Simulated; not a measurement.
**Band extrema and thermoelectric coefficients of SiO2**

Wanted: the gap, valleys, effective masses and constant-relaxation-time transport of SiO2.

Method: DFT PBEsol, scalar-relativistic, plane waves, PAW; PAW set soft_1.

## Step 1: Set-up

Symmetry: I4_122, No. 98, tetragonal system. Conventional cell: a = 5.676 Å, b = 5.676 Å, c = 11.320 Å, α = 90.00°, β = 90.00°, γ = 90.00°. Si has 4 O at 1.63 to 1.64 Å nearest. O has 2 Si at 1.64 Å nearest. Nearest to O lie 2 Si at 1.63 Å. Farther neighbours and most contacts between anions are not listed.

Structure file:

```cif
data_structure
_symmetry_space_group_name_H-M 'P 1'
_symmetry_Int_Tables_number 1
_cell_length_a 6.9387
_cell_length_b 6.9387
_cell_length_c 6.9387
_cell_angle_alpha 131.716
_cell_angle_beta 131.716
_cell_angle_gamma 70.677
_cell_volume 182.34
loop_
_atom_site_label
_atom_site_type_symbol
_atom_site_fract_x
_atom_site_fract_y
_atom_site_fract_z
_atom_site_occupancy
Si1 Si 0.37500 0.98638 0.11138 1
Si2 Si 0.73638 0.12500 0.11138 1
Si3 Si 0.01362 0.62500 0.88862 1
Si4 Si 0.87500 0.26362 0.88862 1
O5 O 0.71788 0.28212 0.00000 1
O6 O 0.28212 0.71788 0.00000 1
O7 O 0.86627 0.36627 0.50000 1
O8 O 0.88373 0.88373 0.00000 1
O9 O 0.11627 0.11627 0.00000 1
O10 O 0.03212 0.53212 0.06425 1
O11 O 0.46788 0.96788 0.93575 1
O12 O 0.63373 0.13373 0.50000 1
```

## Step 2: A first look on a coarse mesh

A cheap first run: it tells metal from semiconductor and sets the mesh and the occupations of what follows.

input.yaml reads:

```yaml
crystal:
  lattice:
    - [-2.837898, 2.837898, 5.66021]
    - [2.837898, -2.837898, 5.66021]
    - [2.837898, 2.837898, -5.66021]
  atoms:
    - { symbol: Si, position: [0.375, 0.986382, 0.111382] }
    - { symbol: Si, position: [0.736382, 0.125, 0.111382] }
    - { symbol: Si, position: [0.013618, 0.625, 0.888618] }
    - { symbol: Si, position: [0.875, 0.263618, 0.888618] }
    - { symbol: O, position: [0.717877, 0.282123, 0.0] }
    - { symbol: O, position: [0.282123, 0.717877, 0.0] }
    - { symbol: O, position: [0.866273, 0.366273, 0.5] }
    - { symbol: O, position: [0.883727, 0.883727, 0.0] }
    - { symbol: O, position: [0.116273, 0.116273, 0.0] }
    - { symbol: O, position: [0.032123, 0.532123, 0.064246] }
    - { symbol: O, position: [0.467877, 0.967877, 0.935754] }
    - { symbol: O, position: [0.633727, 0.133727, 0.5] }
kpoints:
  mp_grid: { grid: [4, 4, 4] }
hamiltonian:
  xc: pbesol
  pseudopotentials: { kind: paw, paw: { folder: soft_1 }, xc_functional: pbe }
scf:
  occupations: { method: gaussian, width: 0.1 }
output:
  forces: true
  stress: true
  eigenvalues: true
basis:
  ecutwfc: 600.0
```

The run is started by

```bash
$ dft run input.yaml --threads 4 --pin off --max-ram 16384MiB --backend cpu --events-out ev --progress --plain --runs-dir out
```

Numbers of over 12 decimals in the logs are rounded to 6 here.

What it wrote:

```text
Engine: dft, aarch64-unknown-linux-gnu
Pseudopotentials: kind: paw
Pseudopotential: Si, paw, valence charge 4, recommended cutoff 420 eV (normal), soft_1/Si.paw
Pseudopotential: O, paw, valence charge 6, recommended cutoff 420 eV (normal), soft_1/O.paw
Functional definition: PBEsol
  exchange = pbesol_x
  correlation = pbesol_c
Crystal: 12 atoms, lattice volume = 182.342 Å³
Basis set: ecut = 600 eV, 6075 PW (Γ), exchange–correlation on 120×120×120 points (8 copies of the dense FFT grid, shifted against one another)
Bands: 44, of which v1, the nominal top of the filled ones, is band 32 counted from 1 (31 counted from 0)
Symmetry: 8 space group operations
Space group: I4122 (ITA 98), of the structure as read, at distance tolerance 5.7e-5 Å
k-points: 13 of 64 (time reversal used)
Non-local potential: Si, projectors of the file, l = 0: 2, l = 1: 2, l = 2: 1
Non-local potential: O, projectors of the file, l = 0: 2, l = 1: 2, l = 2: 1
PAW form: soft (Blöchl's): semilocal exchange-correlation on the pseudo side does not see the compensation charge
PAW frozen core: Si, regenerated for the run's functional, and the local potential with it (the file was generated under x = pbe(κ = 0.804, μ = 0.219515), c = pbe(β = 0.066725))
PAW frozen core: O, regenerated for the run's functional, and the local potential with it (the file was generated under x = pbe(κ = 0.804, μ = 0.219515), c = pbe(β = 0.066725))
PAW one-centre angular grid: Si, 110 points (default); XC on 64 Gauss nodes
PAW one-centre angular grid: O, 110 points (default); XC on 64 Gauss nodes
Initial density: superposition of atomic densities (chi_scale 0.1, normalization cell, long waves kept (reshape's long-wave potential 0.02 eV rms))
Initial wavefunctions: pseudopotential atomic-orbital guess
Functional: x = pbesol(κ = 0.804, μ = 0.123457), c = pbesol(β = 0.046)
SCF iter   1: F=—  HF=-6991.032384 eV  |F-HF|=—  |Δ(HF+E_count)|=         —  Δρ=1.12e-1  dr2=2.17e1  ethr=3.10e-3  ⟨swp⟩=7.0  Hψ=2946  notcnv=0  defer=7
preconditioner: auto → Resta (q_TF=auto, 2.291 Å⁻¹)  ε∞=2.6  [insulator: Δε(μ)=6.480 eV  Ē_g=17.294 eV  σ=0.100 eV  W_gap=1.00  n_scr=36 (ndim 8)  ℏωp=22.0 eV  f_vac=0.167  D(μ)=0.00/eV (n_scr^D=0)  ε∞_Penn≈2.6]
SCF iter   2: F=—  HF=-6985.068492 eV  |F-HF|=—  |Δ(HF+E_count)|=    5.96e0  Δρ=4.06e-2  dr2=1.31e0  ethr=3.10e-3  ⟨swp⟩=4.8  Hψ=1595  notcnv=0  defer=64
SCF iter   3: F=—  HF=-6984.886143 eV  |F-HF|=—  |Δ(HF+E_count)|=   1.82e-1  Δρ=1.93e-2  dr2=4.25e-1  ethr=2.05e-3  ⟨swp⟩=2.0  Hψ=600  notcnv=0  defer=25
automatic band count: iteration 3 solves 41 bands in place of 44: the levels show a gap, and the empty bands left out lie too high to hold charge; the band table lists the bands solved (type scf.n_extra_bands for more)
SCF iter   4: F=—  HF=-6984.865105 eV  |F-HF|=—  |Δ(HF+E_count)|=   2.10e-2  Δρ=2.28e-3  dr2=8.95e-3  ethr=6.64e-4  ⟨swp⟩=3.0  Hψ=1015  notcnv=0  defer=25
SCF iter   5: F=—  HF=-6984.875615 eV  |F-HF|=—  |Δ(HF+E_count)|=   1.05e-2  Δρ=2.23e-3  dr2=6.85e-3  ethr=1.40e-5  ⟨swp⟩=2.0  Hψ=1012  notcnv=0  defer=32
SCF iter   6: F=—  HF=-6984.876008 eV  |F-HF|=—  |Δ(HF+E_count)|=   3.93e-4  Δρ=3.59e-4  dr2=1.67e-4  ethr=1.07e-5  ⟨swp⟩=2.0  Hψ=870  notcnv=0  defer=32
SCF iter   7: F=—  HF=-6984.876255 eV  |F-HF|=—  |Δ(HF+E_count)|=   2.47e-4  Δρ=6.50e-5  dr2=6.25e-6  ethr=2.61e-7  ⟨swp⟩=2.2  Hψ=866  notcnv=0  defer=22
automatic band count: iteration 7 solves 40 bands in place of 41: the levels show a gap, and the empty bands left out lie too high to hold charge; the band table lists the bands solved (type scf.n_extra_bands for more)
SCF iter   8: F=—  HF=-6984.876289 eV  |F-HF|=—  |Δ(HF+E_count)|=   3.39e-5  Δρ=1.07e-5  dr2=1.88e-7  ethr=9.77e-9  ⟨swp⟩=2.0  Hψ=879  notcnv=0  defer=22
SCF iter   9: F=-6984.876290 eV  HF=-6984.876290 eV  |F-HF|=2.84e-8  |Δ(HF+E_count)|=   9.65e-7  Δρ=1.88e-6  dr2=7.06e-9  ethr=1.56e-10  ⟨swp⟩=13.3  Hψ=3010  notcnv=0
SCF 1 converged in 9 iterations: F = -6984.876290 eV  dr2 = 7.06e-9
  greatest PAW one-centre occupation: 0.859 electrons in one spin orbital (limit 2), on the O atom at site 10 (counted from 0), in its partial waves of l = 0
SCF converged after 9 iterations
Free energy (F): -6984.876290 eV
Harris-Foulkes:  -6984.876290 eV  (|F-HF|=2.84e-8)
Internal energy: -6984.876290 eV  (E = F + TS)
E sigma→0 (E₀):  -6984.876290 eV
Fermi energy:    3.590049 eV
--- Per-component energies (eV) ---
  E_band       = -377.651487
  E_kinetic    = 1544.783226
  E_local      = -4784.158578  (includes V_loc(G=0)·N_el)
  E_nonlocal   = 509.019809
  E_hartree    = 1818.260925
  E_xc         = -791.600994
  E_vxc        = -920.102364  (∫ρ·V_xc dr)
  E_paw        = -3255.316045  (= ΣΔE_a)
  E_vpaw       = -363.717277  (= ΣTr[D̂ρ^β])
  E_aug_tail   = 0.001641  (compensation charges beyond the density's cutoff)
  E_ewald      = -2026.274819
  E_core_change = 0.408546  (= ΣΔE_core)
  E_smearing   = -0.000000  (= −TS)
  E_closure    = 0.000000  (closes the sum)
  Σ components = -6984.876290   (vs F -6984.876290, Δ=0.00e0)
--- Forces (eV/Å), atoms counted from 1 ---
  atom   1  Si    -0.00083370     0.00000000    -0.00000000
  atom   2  Si    -0.00000000    -0.00083370    -0.00000000
  atom   3  Si    -0.00000000     0.00083370    -0.00000000
  atom   4  Si     0.00083370     0.00000000     0.00000000
  atom   5  O     -0.13209465     0.13209465     0.00000000
  atom   6  O      0.13209465    -0.13209465     0.00000000
  atom   7  O     -0.00000000     0.00000000    -0.01856926
  atom   8  O     -0.00000000     0.00000000     0.01856926
  atom   9  O     -0.00000000    -0.00000000    -0.01856926
  atom  10  O     -0.13209465    -0.13209465     0.00000000
  atom  11  O      0.13209465     0.13209465     0.00000000
  atom  12  O     -0.00000000     0.00000000     0.01856926
  max |Σ_I F_I| component: 2.75e-17 eV/Å
--- Stress (GPa, compression-positive) ---
       -1.812498       0.000000       0.000000
        0.000000      -1.812498      -0.000000
        0.000000      -0.000000      -3.076830
  P = ⅓ Tr σ = -2.2339 GPa (-22.339 kbar)
--- Band table (eV; the first three rows and the last of 13) ---
  k-point 0: bands = [... 28 lower, 0.5087, 0.5087, 0.9297, 1.1793, 6.0008, 8.3499, 8.3615, 9.9860, ... 4 higher]
  k-point 1: bands = [... 28 lower, 0.2374, 0.5473, 0.7855, 1.0847, 6.8592, 8.7483, 9.0556, 9.8789, ... 4 higher]
  k-point 2: bands = [... 28 lower, 0.0434, 0.0789, 0.7265, 1.1004, 7.9164, 9.4099, 9.9070, 9.9185, ... 4 higher]
  k-point 12: bands = [... 28 lower, 0.3674, 0.6815, 0.7201, 0.7201, 7.6121, 7.6121, 8.9652, 8.9652, ... 4 higher]
```

The job ended after 4.6 s (4 threads of Arm Neoverse V2, shared host; peak memory 0.65 GiB).

This step gave:

```yaml
free_energy: -6984.8763 eV
pressure: -2.234 GPa
energy_per_atom: -582.0730 eV
volume_per_atom: 15.20 Å³/atom
vbm_k: 0, 0, 0
cbm_k: 0, 0, 0
gap_on_the_ground_state_mesh: 4.821 eV
direct_gap_on_the_ground_state_mesh: 4.821 eV
```

Force by atom:

```
atom  x (eV/Å)  y (eV/Å)  z (eV/Å)   size
 Si1    -0.001     0.000     0.000  0.001
 Si2     0.000    -0.001     0.000  0.001
 Si3     0.000     0.001     0.000  0.001
 Si4     0.001     0.000     0.000  0.001
  O5    -0.132     0.132     0.000  0.187
  O6     0.132    -0.132     0.000  0.187
  O7     0.000     0.000    -0.019  0.019
  O8     0.000     0.000     0.019  0.019
  O9     0.000     0.000    -0.019  0.019
 O10    -0.132    -0.132     0.000  0.187
 O11     0.132     0.132     0.000  0.187
 O12     0.000     0.000     0.019  0.019
```

The cell starts stretched (-2.2 GPa), and the mesh shows a gap of 4.82 eV.

## Step 3: Relaxation

Gaps and masses hang on the geometry, which is therefore relaxed at this level first.

Edit input.yaml of step 2 so:

```diff
@@ -19,3 +19,3 @@
 kpoints:
-  mp_grid: { grid: [4, 4, 4] }
+  mp_grid: { grid: [6, 6, 6] }
 hamiltonian:
@@ -24,3 +24,3 @@
 scf:
-  occupations: { method: gaussian, width: 0.1 }
+  occupations: { method: gaussian, width: 0.02 }
 output:
@@ -31 +31,6 @@
   ecutwfc: 600.0
+relax:
+  adjacent_minimum: "off"
+  f_tol: 0.005
+  max_steps: 80
+  cell: { stress_tol: 0.05 }
```

What it wrote:

```text
[...]
Crystal: 12 atoms, lattice volume = 182.342 Å³
Basis set: ecut = 600 eV, 6075 PW (Γ), exchange–correlation on 120×120×120 points (8 copies of the dense FFT grid, shifted against one another)
Bands: 44, of which v1, the nominal top of the filled ones, is band 32 counted from 1 (31 counted from 0)
Symmetry: 8 space group operations
[...]
k-points: 30 of 216 (time reversal used)
[...]
SCF iter   1: F=—  HF=-6991.031321 eV  |F-HF|=—  |Δ(HF+E_count)|=         —  Δρ=1.13e-1  dr2=2.17e1  ethr=3.10e-3  ⟨swp⟩=6.7  Hψ=6376  notcnv=0  defer=26
[...]
SCF iter   9: F=-6984.876301 eV  HF=-6984.876301 eV  |F-HF|=3.12e-8  |Δ(HF+E_count)|=   1.14e-6  Δρ=2.07e-6  dr2=8.05e-9  ethr=1.56e-10  ⟨swp⟩=15.6  Hψ=8295  notcnv=0
SCF 1 converged in 9 iterations: F = -6984.876301 eV  dr2 = 8.05e-9
[...]
relax step   1: F+E_penalty+E_count = -6984.87630067 eV  Δ(F+E_penalty+E_count) = +0.000e0 eV  max|allowed force component| = 1.321e-1 eV/Å  Δτ_max = 0.0000 Å  P = -2.234 GPa  Ω = 182.342 Å³  (9 SCF iters, dr2 threshold 1.00e-7 eV, accepted)
Crystal: 12 atoms, lattice volume = 180.992 Å³
Basis set: ecut = 600 eV, 6035 PW (Γ), exchange–correlation on 120×120×120 points (8 copies of the dense FFT grid, shifted against one another)
[...]
iter 1 solved again at ethr=7.06e-6 eV; its pass at ethr=3.10e-3 eV (dr2=4.52e-3 eV) is discarded
[...]
SCF iter   6: F=-6984.890730 eV  HF=-6984.890730 eV  |F-HF|=1.44e-7  |Δ(HF+E_count)|=   3.93e-7  Δρ=5.82e-6  dr2=5.81e-8  ethr=1.87e-9  ⟨swp⟩=4.0  Hψ=5702  notcnv=0
SCF 2 converged in 6 iterations: F = -6984.890730 eV  dr2 = 5.81e-8
[...]
relax step   2: F+E_penalty+E_count = -6984.89073033 eV  Δ(F+E_penalty+E_count) = -1.443e-2 eV  max|allowed force component| = 6.987e-2 eV/Å  Δτ_max = 0.0024 Å  P = -1.189 GPa  Ω = 180.992 Å³  energy of the carried Pulay correction = +1.551e-4 eV  (6 SCF iters, dr2 threshold 1.20e-6 eV, accepted)
Crystal: 12 atoms, lattice volume = 179.411 Å³
Basis set: ecut = 600 eV, 5983 PW (Γ), exchange–correlation on 120×120×120 points (8 copies of the dense FFT grid, shifted against one another)
[...]
SCF iter   6: F=-6984.896341 eV  HF=-6984.896341 eV  |F-HF|=1.00e-7  |Δ(HF+E_count)|=   1.83e-7  Δρ=9.28e-6  dr2=1.11e-7  ethr=1.87e-9  ⟨swp⟩=7.0  Hψ=6208  notcnv=0
SCF 3 converged in 6 iterations: F = -6984.896341 eV  dr2 = 1.11e-7
[...]
relax step   3: F+E_penalty+E_count = -6984.89634138 eV  Δ(F+E_penalty+E_count) = -5.611e-3 eV  max|allowed force component| = 6.958e-3 eV/Å  Δτ_max = 0.0035 Å  P = +0.027 GPa  Ω = 179.411 Å³  energy of the carried Pulay correction = +3.385e-4 eV  (6 SCF iters, dr2 threshold 1.20e-6 eV, accepted)
[...]
relax step   4: F+E_penalty+E_count = -6984.89637768 eV  Δ(F+E_penalty+E_count) = -3.630e-5 eV  max|allowed force component| = 4.893e-3 eV/Å  Δτ_max = 0.0009 Å  P = +0.021 GPa  Ω = 179.344 Å³  energy of the carried Pulay correction = +3.462e-4 eV  (6 SCF iters, dr2 threshold 1.04e-8 eV, accepted)
[...]
SCF iter   1: F=—  HF=-6984.896130 eV  |F-HF|=—  |Δ(HF+E_count)|=         —  Δρ=1.49e-5  dr2=3.36e-8  ethr=5.63e-7  ⟨swp⟩=4.4  Hψ=11249  notcnv=0
eigensolver tolerance schedule: the retry pair's looser diagonalisation over-reported the residual by 10709.37 of it (diagonalisation noise at an unbounded share of the residual, at the tolerance the schedule requests for it); recorded, not acted on — ethr = c·dr2/N_el stays at c = 1.0e-1
SCF iter   2: F=—  HF=-6984.896053 eV  |F-HF|=—  |Δ(HF+E_count)|=   7.62e-5  Δρ=7.88e-6  dr2=1.02e-8  ethr=5.26e-11  ⟨swp⟩=4.0  Hψ=3661  notcnv=0
[...]
SCF iter   5: F=-6984.896053 eV  HF=-6984.896053 eV  |F-HF|=3.09e-11  |Δ(HF+E_count)|=  7.37e-11  Δρ=8.87e-8  dr2=1.45e-11  ethr=1.00e-12  ⟨swp⟩=6.7  Hψ=5503  notcnv=0
SCF 5 converged in 5 iterations: F = -6984.896053 eV  dr2 = 1.45e-11
relax step   5: F+E_penalty+E_count = -6984.89605342 eV  Δ(F+E_penalty+E_count) = +3.243e-4 eV  max|allowed force component| = 4.888e-3 eV/Å  Δτ_max = 0.0000 Å  P = +0.020 GPa  Ω = 179.344 Å³  stress off target by 4.81e-2 GPa  SCF on the basis re-selected at this cell (its energy is not comparable with the rows above)  (5 SCF iters)
basis re-selected at this cell: Δ(F+E_penalty+E_count) = +3.243e-4 eV, ΔP = -0.001 GPa vs the last step (what re-selecting the basis moved, of the pressure what is left beyond the Pulay correction that the steps carried, after the strain that the cell walked since its last selection, with what the two solves' SCF thresholds leave and, on support functions, any second-order correction that the steps lacked; it is no m [...]
SCF converged after 5 iterations
Free energy (F): -6984.896053 eV
[...]
Internal energy: -6984.896053 eV  (E = F + TS)
E sigma→0 (E₀):  -6984.896053 eV
Fermi energy:    3.775503 eV
[...]
--- Forces (eV/Å), atoms counted from 1 ---
  atom   1  Si     0.00177247     0.00000000     0.00000000
  atom   2  Si    -0.00000000     0.00177247    -0.00000000
  atom   3  Si    -0.00000000    -0.00177247     0.00000000
  atom   4  Si    -0.00177247     0.00000000     0.00000000
  atom   5  O      0.00171921    -0.00171921     0.00000000
  atom   6  O     -0.00171921     0.00171921     0.00000000
  atom   7  O     -0.00000000     0.00000000    -0.00488754
  atom   8  O     -0.00000000     0.00000000     0.00488754
  atom   9  O     -0.00000000    -0.00000000    -0.00488754
  atom  10  O      0.00171921     0.00171921     0.00000000
  atom  11  O     -0.00171921    -0.00171921     0.00000000
  atom  12  O     -0.00000000     0.00000000     0.00488754
  max |Σ_I F_I| component: 1.52e-18 eV/Å
--- Stress (GPa, compression-positive) ---
        0.006711       0.000000       0.000000
        0.000000       0.006711      -0.000000
        0.000000      -0.000000       0.048051
  P = ⅓ Tr σ = 0.0205 GPa (0.205 kbar)
--- Band table (eV; the first three rows and the last of 30) ---
  k-point 0: bands = [... 28 lower, 0.6308, 0.6308, 1.0712, 1.3281, 6.2229, 8.5924, 8.6086, 10.1613, ... 8 higher]
  k-point 1: bands = [... 28 lower, 0.4880, 0.5549, 1.0435, 1.2532, 6.6490, 8.7885, 8.9267, 10.1416, ... 8 higher]
  k-point 2: bands = [... 28 lower, 0.2311, 0.7160, 0.7789, 1.2317, 7.6031, 9.2219, 9.7269, 10.0922, ... 8 higher]
  k-point 29: bands = [... 28 lower, 0.4931, 0.8053, 0.8258, 0.8258, 7.8356, 7.8356, 9.1804, 9.1804, ... 8 higher]
--- Relaxed structure (4 steps of the walk, 4 accepted, 1 SCFs on fresh bases) ---
  F+E_penalty+E_count = -6984.89605342 eV   max|allowed force component| = 4.888e-3 eV/Å   (the final SCF, on the basis selected at the relaxed cell)
  cell:  # Å, volume = 179.3440 Å³
    - [-2.824385, 2.824385, 5.620552]
    - [2.824385, -2.824385, 5.620552]
    - [2.824385, 2.824385, -5.620552]
  atoms:
    - { symbol: Si, position: [0.375000, 0.986093, 0.111093] }
    - { symbol: Si, position: [0.736093, 0.125, 0.111093] }
    - { symbol: Si, position: [0.013907, 0.625000, 0.888907] }
    - { symbol: Si, position: [0.875, 0.263907, 0.888907] }
    - { symbol: O, position: [0.717025, 0.282975, 0.0] }
    - { symbol: O, position: [0.282975, 0.717025, 0.0] }
    - { symbol: O, position: [0.865811, 0.365811, 0.5] }
    - { symbol: O, position: [0.884189, 0.884189, 0] }
    - { symbol: O, position: [0.115811, 0.115811, 0] }
    - { symbol: O, position: [0.032975, 0.532975, 0.065949] }
    - { symbol: O, position: [0.467025, 0.967025, 0.934051] }
    - { symbol: O, position: [0.634189, 0.134189, 0.5] }
```

The job ended after 55 s (4 threads; peak memory 0.83 GiB; 3.6 min of CPU time).

The steps of the relaxation:

```
step  energy less that of the first step (eV)  largest force component (eV/Å)  pressure (GPa)  volume (Å³)
   1                                   0.0000                          0.1321           -2.23       182.34
   2                                  -0.0144                          0.0699           -1.19       180.99
   3                                  -0.0200                          0.0070            0.03       179.41
   4                                  -0.0201                          0.0049            0.02       179.34
  5*                                  -0.0198                          0.0049            0.02       179.34
```

Relaxation steps marked * repeat the geometry before them on a plane-wave basis chosen anew for their cell, so energy and pressure can jump there.

The run keeps the 8 symmetry operations that it works with, so distortions that break them were not tested.

```
conventional cell, symmetrised  before   after  change
                         a (Å)   5.676   5.649  -0.5 %
                         b (Å)   5.676   5.649  -0.5 %
                         c (Å)  11.320  11.241  -0.7 %
              volume (Å³/atom)   15.20   14.95  -1.6 %
```

This step gave:

* free energy: -6984.8961 eV
* pressure: 0.02049 GPa
* energy per atom: -582.0747 eV
* volume per atom: 14.95 Å³/atom
* gap on the ground-state mesh: 4.895 eV
* direct gap on the ground-state mesh: 4.895 eV

The relaxation ends with a largest force component of 0.0049 eV/Å and a pressure of 0.02 GPa.

[end of part 1 of 3]

[Launcher and loader lines and one remark on files are left out of these logs.]

[Logs are printed without paths, hosts, clocks, repeated set-up lines and the standing remarks that a program may print on its own settings, such as how far it seeks lower states.]

[Hosts, paths, dates, database ids (printed as entryN), source tags and the programs' standing remarks are cut or masked in the printed files.]
